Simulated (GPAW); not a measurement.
# Li K ELNES/XANES of Li on a Na site in NaTaO3 from DFT, part 3 of 3

What would an atomic-resolution core-loss or X-ray measurement see at and around this defect? System: Li on a Na site in NaTaO3.

GPAW 26.7.0; X-ray absorption from dipole matrix elements to empty bands, plane-wave PAW PBE.

So far. Step 7 (Spectrum with XCH, O atom 15): Main maxima below 24 eV (height): 1.8 eV (1.71) and 6.7 eV (2.05). A K edge sees empty p states; the first features are O p mixed into the empty d states of the Ta neighbours, and the broad ones above probably into the cations' higher empty bands. Step 7 (Spectrum with XCH, O atom 15): The total-energy difference is 539.08 eV.

**8. Spectrum with XCH, O atom 20**

The holes are 6.8 Å apart. The excited electron is kept in the cell, where it fills the lowest empty states and screens the hole. After the field has converged, empty bands are computed with the density fixed and the dipole matrix elements are summed.

The absorber has 1 Ta at 1.99 Å and 1 Ta at 2.01 Å (bent, 165°; 2.9 Å from the defect atom).

Input file xas.py:

```python
import numpy as np
from ase import Atoms
from ase.parallel import parprint, paropen
from gpaw import GPAW, PW, FermiDirac, Mixer, MixerDif, setup_paths
from gpaw.test import gen
setup_paths.insert(0, '.')
gen('O', name='fch1s', xcname='PBE', corehole=(1, 0, 1), write_xml=True)
from gpaw.mpi import world
world.barrier()

atoms = Atoms('Ta4LiNa3O12',
    cell=[[5.5503, 0, 3.9335],
     [0, 5.5503, 3.9335],
     [0, -5.5503, 3.9335]],
    scaled_positions=[[0.5039057, 0.9961724, 0.5036049],
     [0.5056511, 0.4920981, 0.997882],
     [0.00893, 0.9964645, 0.9993163],
     [0.0080401, 0.4930088, 0.495674],
     [0.521987, 0.0073491, 0.0159062],
     [0.5072675, 0.4937851, 0.4970007],
     [0.0015328, 0.4994993, 0.9994925],
     [0.0064279, 0.9946248, 0.4961305],
     [0.7891661, 0.9639628, 0.2543051],
     [0.7918777, 0.4485045, 0.7416521],
     [0.7006035, 0.7959104, 0.5883756],
     [0.6988084, 0.2062034, 0.0012905],
     [0.1997073, 0.0414562, 0.742348],
     [0.2010168, 0.5521009, 0.2545263],
     [0.2946417, 0.2063267, 0.4049898],
     [0.2917547, 0.7944562, 0.9967684],
     [0.4523101, 0.2973332, 0.7466244],
     [0.5363697, 0.7093274, 0.2504801],
     [0.9472753, 0.297432, 0.2525407],
     [0.0381438, 0.7099643, 0.7491986]],
    pbc=True)
atoms.calc = calc = GPAW(legacy_gpaw=True, mode=PW(450, force_complex_dtype=True), xc='PBE', setups={19: 'fch1s'},
    kpts={'size': (2, 2, 2), 'gamma': True}, occupations=FermiDirac(0.04),
    charge=-1, mixer=Mixer(0.1, 5, 50), maxiter=150,
    convergence={'density': 0.0001, 'eigenstates': 1e-6}, txt='scf.txt')
energy = atoms.get_potential_energy() + calc.get_reference_energy()
ef = calc.get_fermi_level()
out = dict(energy=energy, fermi=ef, forces=atoms.get_forces().tolist())
parprint(f'all-electron energy {energy:.4f} eV, Fermi level {ef:.4f} eV')
ev = np.array([[calc.get_eigenvalues(k, s) for k in range(len(calc.get_ibz_k_points()))] for s in range(calc.get_number_of_spins())])
out['homo'], out['lumo'], out['counts'] = ev[ev < ef].max(), ev[ev > ef].min(), sorted(set((ev < ef).sum((0, 2)).tolist()))
out['filled'] = (ev[:, 0] < ef).sum(1).tolist()

from ase.units import Ha
from gpaw.xas import dipole_matrix_elements
nb = int(calc.get_number_of_electrons() / 2) + 135
top, nb = nb, nb + 8 + nb // 12
nscf = calc.fixed_density(kpts={'size': (3, 3, 3), 'gamma': True}, nbands=nb,
    convergence={'bands': top, 'eigenstates': 5e-3}, maxiter=60, txt='nscf.txt')
cell = atoms.cell.array
ops = [cell.T @ U.T @ np.linalg.inv(cell.T) for U in nscf.wfs.kd.symmetry.op_scc]
filled = [73]  # bands filled in the ground state, by spin
E = np.arange(-6, 28, 0.1)
fwhm = np.interp(E, [4, 25], [0.9, 3.5])
Y, X, zero, highest = 0, 0, 1e9, 1e9
for spin in range(nscf.get_number_of_spins()):
    wfs = nscf.wfs
    mine = wfs.bd.get_slice()  # this rank's bands
    A = dipole_matrix_elements(wfs.setups[19])
    eps = np.zeros((wfs.kd.nibzkpts, nb))
    d = np.zeros((3, A.shape[1], wfs.kd.nibzkpts, nb), complex)
    for kpt in wfs.kpt_u:
        if kpt.s == spin and 19 in kpt.P_ani:
            eps[kpt.k, mine] = kpt.eps_n * Ha
            d[:, :, kpt.k, mine] = (kpt.weight * wfs.nspins / 2) ** 0.5 * np.inner(A, kpt.P_ani[19])
    world.sum(eps)
    world.sum(d)
    T = np.einsum('amkn,bmkn->abkn', d, d.conj()).real
    T = sum(np.einsum('ai,ijkn,bj->abkn', R, T, R) for R in ops) / len(ops)
    empty = np.ones_like(eps, bool) & (np.arange(nb) >= filled[spin])
    zero, highest = min(zero, eps[empty].min()), min(highest, eps[:, top - 1].min())
    lines = [(eps, T, empty)] if spin == 0 else lines + [(eps, T, empty)]
for eps, T, empty in lines:
    f = np.einsum('aakn->akn', T).reshape(3, -1)
    x = eps.ravel() - zero
    w = np.interp(x, E, fwhm) / 2.35482
    g = np.exp(-0.5 * ((E[:, None] - x) / w) ** 2) / (w * (2 * np.pi) ** 0.5)
    Y = Y + (f * empty.ravel()) @ g.T
    X = X + (f * ~empty.ravel()) @ g.T
out.update(E=E.round(2).tolist(), xas=Y.tolist(), xes=X.tolist(), zero=zero, valid=highest - zero, nk=len(eps), nb=nb)
for i in range(0, len(E), 10):
    parprint(f'{E[i]:7.2f}', *(f'{v:10.3e}' for v in Y[:, i]))
import json
with paropen('out.json', 'w') as f:
    json.dump(out, f)
```

Run with:

```sh
> OMP_NUM_THREADS=1 mpirun -n 4 gpaw python xas.py
```

Numbers of over 12 decimals in the logs are rounded to 6 here.

Log:

```text
Input parameters:
  charge: -1
  convergence: {density: 0.0001,
                eigenstates: 1e-06}
  kpts: {gamma: True,
         size: (2, 2, 2)}
  maxiter: 150
  mixer: {backend: pulay,
          beta: 0.1,
          method: separate,
          nmaxold: 5,
          weight: 50}
  mode: {ecut: 450.000000,
         force_complex_dtype: True,
         name: pw}
  occupations: {fixmagmom: False,
[...]
*p    :    -0.062351
*d    :     0.000000
--------------------------------

Diagonalizing with gridspacing h=0.050

state   all-electron     PAW
-------------------------------
2s:      -1.608483    -1.609927
2p:      -1.062351    -1.068630
*d:                   -0.061610
*f:                   -0.013338
-------------------------------
all-electron energy -1734249.3366 eV, Fermi level 7.0105 eV
[...]
26.00  4.296e-05  4.037e-05  2.541e-05
  27.00  4.260e-05  4.580e-05  2.731e-05
[key lines of the parts left out:]
Converged after 18 iterations.
Dipole moment: (-4.545133, 0.746347, -1.519569) |e|*Ang
Free energy:   -165.531937
Fermi level: 7.01052
```

The job ended after 1.9 min (4 MPI ranks of Intel Xeon Platinum 8488C (Sapphire Rapids), shared host; peak memory 0.54 GiB; 7.6 min of CPU time).

The O K spectrum, O atom 20, excited-electron core hole (neutral cell) (energy from the bottom of the conduction band, which holds the excited electron; intensity scaled to a mean of 1 over the first 20 eV):

```tsv
E (eV)	isotropic	ε ∥ x	ε ∥ y	ε ∥ z
-2.0	0.00	0.00	0.00	0.00
-1.5	0.00	0.00	0.00	0.00
-1.0	0.00	0.00	0.00	0.00
-0.5	0.00	0.00	0.00	0.00
0.0	0.05	0.06	0.08	0.02
0.5	0.29	0.39	0.44	0.05
1.0	0.67	0.97	0.97	0.07
1.5	1.34	2.08	1.82	0.13
2.0	2.17	3.34	2.99	0.17
2.5	1.34	1.97	1.93	0.10
3.0	0.43	0.59	0.59	0.12
3.5	0.26	0.29	0.33	0.16
4.0	0.24	0.23	0.26	0.22
4.5	0.55	0.54	0.44	0.68
5.0	1.01	0.92	0.65	1.45
5.5	1.41	1.19	0.85	2.19
6.0	1.75	1.42	1.21	2.64
6.5	1.89	1.24	1.35	3.07
7.0	2.01	0.89	1.21	3.92
7.5	2.09	0.66	0.97	4.65
8.0	1.98	0.60	0.87	4.48
8.5	1.66	0.64	0.94	3.40
9.0	1.28	0.71	1.01	2.13
9.5	1.09	0.85	1.06	1.36
10.0	1.13	1.04	1.16	1.19
10.5	1.24	1.16	1.25	1.31
11.0	1.33	1.19	1.26	1.55
11.5	1.35	1.16	1.15	1.75
12.0	1.25	1.07	0.96	1.73
12.5	1.04	0.94	0.75	1.44
13.0	0.83	0.82	0.60	1.05
13.5	0.69	0.75	0.56	0.76
14.0	0.63	0.70	0.61	0.58
14.5	0.61	0.66	0.70	0.47
15.0	0.60	0.62	0.77	0.40
15.5	0.59	0.60	0.81	0.35
16.0	0.58	0.62	0.79	0.32
16.5	0.57	0.67	0.75	0.30
17.0	0.58	0.74	0.71	0.28
17.5	0.58	0.78	0.70	0.27
18.0	0.59	0.80	0.72	0.26
18.5	0.60	0.79	0.76	0.26
19.0	0.62	0.78	0.80	0.27
19.5	0.63	0.79	0.82	0.29
20.0	0.64	0.82	0.81	0.30
20.5	0.65	0.86	0.77	0.32
21.0	0.65	0.90	0.72	0.33
21.5	0.64	0.92	0.68	0.33
22.0	0.63	0.91	0.65	0.33
22.5	0.62	0.88	0.64	0.33
23.0	0.60	0.84	0.64	0.33
23.5	0.59	0.80	0.64	0.34
24.0	0.59	0.77	0.64	0.35
24.5	0.58	0.75	0.64	0.37
25.0	0.59	0.74	0.64	0.39
25.5	0.60	0.74	0.66	0.41
26.0	0.62	0.73	0.69	0.43
26.5	0.64	0.73	0.73	0.45
27.0	0.66	0.73	0.78	0.47
27.5	0.68	0.72	0.83	0.48
```

Main maxima below 24 eV (height): 2.0 eV (2.17), 7.5 eV (2.09), 11.4 eV (1.36) and 20.7 eV (0.65). 

The total-energy difference is 539.08 eV. With the free-atom term of -8.91 eV for this edge, the photon energy is 530.17 eV.

**9. Site by site**

```tsv
atom	surroundings	onset shift (eV)	energy of the highest intensity below 16 eV
15	1 Ta at 1.96 Å, 1 Ta at 2.11 Å and 1 Li at 2.17 Å (distorted T-shaped; 2.2 Å from the defect atom)	+0.00	6.7
20	1 Ta at 1.99 Å and 1 Ta at 2.01 Å (bent, 165°; 2.9 Å from the defect atom)	-0.01	2.0
```

On one energy scale, from the first site's zero:

```tsv
E (eV)	atom 15	atom 20
-2.0	0.00	0.00
-1.0	0.00	0.00
0.0	0.10	0.05
1.0	1.02	0.68
2.0	1.54	2.16
3.0	0.38	0.43
4.0	0.46	0.24
5.0	1.41	1.01
6.0	1.89	1.76
7.0	2.03	2.01
8.0	1.98	1.98
9.0	1.60	1.28
10.0	1.34	1.13
11.0	1.32	1.33
12.0	1.05	1.25
13.0	0.63	0.82
14.0	0.50	0.63
15.0	0.43	0.60
16.0	0.41	0.58
17.0	0.44	0.58
18.0	0.51	0.59
19.0	0.60	0.62
20.0	0.66	0.65
21.0	0.70	0.65
22.0	0.72	0.63
23.0	0.73	0.60
24.0	0.72	0.59
25.0	0.73	0.59
26.0	0.75	0.62
27.0	0.77	0.66
```

**10. Summary of results**

| Property | Result |
| --- | --- |
| absorber and edge | Li K, atom 5 of the ground-state input (counted from 1) |
| surroundings | 1 O at 2.09 Å, 1 O at 2.17 Å, 1 O at 2.39 Å and 1 O at 2.47 Å (distorted square planar; the defect atom itself) |
| highest intensity below 16 eV | 4.2 eV above the zero, height 4.29 |
| photon energy of the zero, with the added terms | 56.9 eV (raw 60.3 eV; uncertain by a few eV) |

In words: The Li K edge of atom 5, with 1 O at 2.09 Å, 1 O at 2.17 Å, 1 O at 2.39 Å and 1 O at 2.47 Å (distorted square planar; the defect atom itself), has its highest intensity of the first 16 eV at 4.2 eV above the zero, near 61 eV in photon energy (uncertain by a few eV), 4.3 times the mean level of the first 20 eV (Gaussian full width 0.9 eV up to 4 eV, rising linearly to 3.5 eV at 25 eV). The O K spectra of the 2 sites differ in shape by up to 16 % r.m.s. after the best shift, and their zeros spread over 0.01 eV. At the Li K edge of atom 5 polarisation matters most near 1.9 eV, where the curves differ by 2.5 on this scale. In so small a cell the defects form an ordered array, and no site is far from one. The mesh is coarse (0.38 Å⁻¹ between points), so small maxima may be mesh ripples.

[Banner, clock and machine lines of the logs are left out without a mark of their own.]

[Logs are printed without paths, hosts, clocks, repeated set-up lines and the standing remarks that a program may print on its own settings, such as how far it seeks lower states.]

[Hosts, paths, dates, database ids (printed as entryN), source tags and the programs' standing remarks are cut or masked in the printed files.]

[Lists of maxima count a maximum above −3 eV only where it reaches 4 % of the highest in the window and stands out from its surroundings by 2 % of it (1.5 % where it reaches 55 %); shoulders and weaker maxima are passed over, and of the rest the first, up to two pre-edge ones and the few strongest are named.]
